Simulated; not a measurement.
# Al (Fm-3m, 1 atom in the cell): heat capacity C_V against temperature, fitted and tested on a withheld row

System: Al (Fm-3m, 1 atom in the cell), 1 Al in the cell. Cell as run: a = 2.838, b = 2.838, c = 2.838 Å, angles 60.0, 60.0, 60.0°, 1 atoms. From the study “Lattice dynamics of Al (Fm-3m, 1 atom in the cell)”.

Method: DFT PBEsol, scalar-relativistic, plane waves, PAW. Settings shared by all rows: cutoff 420 eV, 24×24×24 k-mesh, 4×4×4 q-mesh, Methfessel-Paxton occupations, smearing width 0.2 eV. The program's warnings: eigensolver not converged. A phonon run warned that its eigensolver left some bands unconverged in a pass. These are harmonic frequencies at zero temperature: anharmonic shifts, linewidths and thermal expansion are left out.

Harmonic thermodynamic functions per atom, from the density of states. Interpolated from a 4×4×4 q mesh.

Computed values, one withheld:

| temperature (K) | heat capacity C_V (J/mol-atom/K) |
| --- | --- |
| 0 | 0.00 |
| 50 | 3.43 |
| 100 | 12.37 |
| 200 | 20.39 |
| 300 | 22.74 |
| 400 | ? |
| 500 | 24.11 |
| 600 | 24.36 |
| 700 | 24.51 |
| 800 | 24.61 |
| 900 | 24.68 |
| 1000 | 24.73 |

Choose a law, fit it, and give the withheld heat capacity C_V (temperature = 400 K).

**Law.** At high temperature the harmonic heat capacity approaches 3R as C_V = 3R (1 − Θ²/20T² + b/T⁴), a parabola in 1/T², with Θ the second-moment Debye temperature. Only rows above 0.85 × 3R are used. In symbols, C_V = c0 + c1 w + c2 w², w = 10⁴/T², with heat capacity C_V in J/mol-atom/K.

**Fit.** Least squares on 7 rows gives c0 = 24.9408, c1 = -21.3211 and c2 = 13.6247.

| temperature (K) | w | computed | fit | computed − fit |
| --- | --- | --- | --- | --- |
| 300 | 0.11111 | 22.74 | 22.740 | 0.000 |
| 500 | 0.04 | 24.11 | 24.110 | 0.000 |
| 600 | 0.027778 | 24.36 | 24.359 | 0.001 |
| 700 | 0.020408 | 24.51 | 24.511 | -0.001 |
| 800 | 0.015625 | 24.61 | 24.611 | -0.001 |
| 900 | 0.012346 | 24.68 | 24.680 | 0.000 |
| 1000 | 0.01 | 24.73 | 24.729 | 0.001 |

The intercept, 24.94, stands against 3R = 24.94 J/(mol K). From the linear term, Θ = √(−20 × 10⁴ c1 / c0) = 413 K.

**Prediction.** At temperature = 400 K, w = 0.0625, so the law predicts 23.661 J/mol-atom/K. The computed value is 23.67 J/mol-atom/K, 0.009 above the prediction (under 0.1 % of it). The row lies between fitted rows, so this is an interpolation.

Measured cost: 93 s on 4 threads of Arm Neoverse V1, shared host (DFPT phonons, PBEsol, Al, 1 atom, k-mesh 24×24×24, cutoff 420 eV, q-mesh 4×4×4).

[Hosts, paths, dates, database ids (printed as entryN), source tags and the programs' standing remarks are cut or masked in the printed files.]
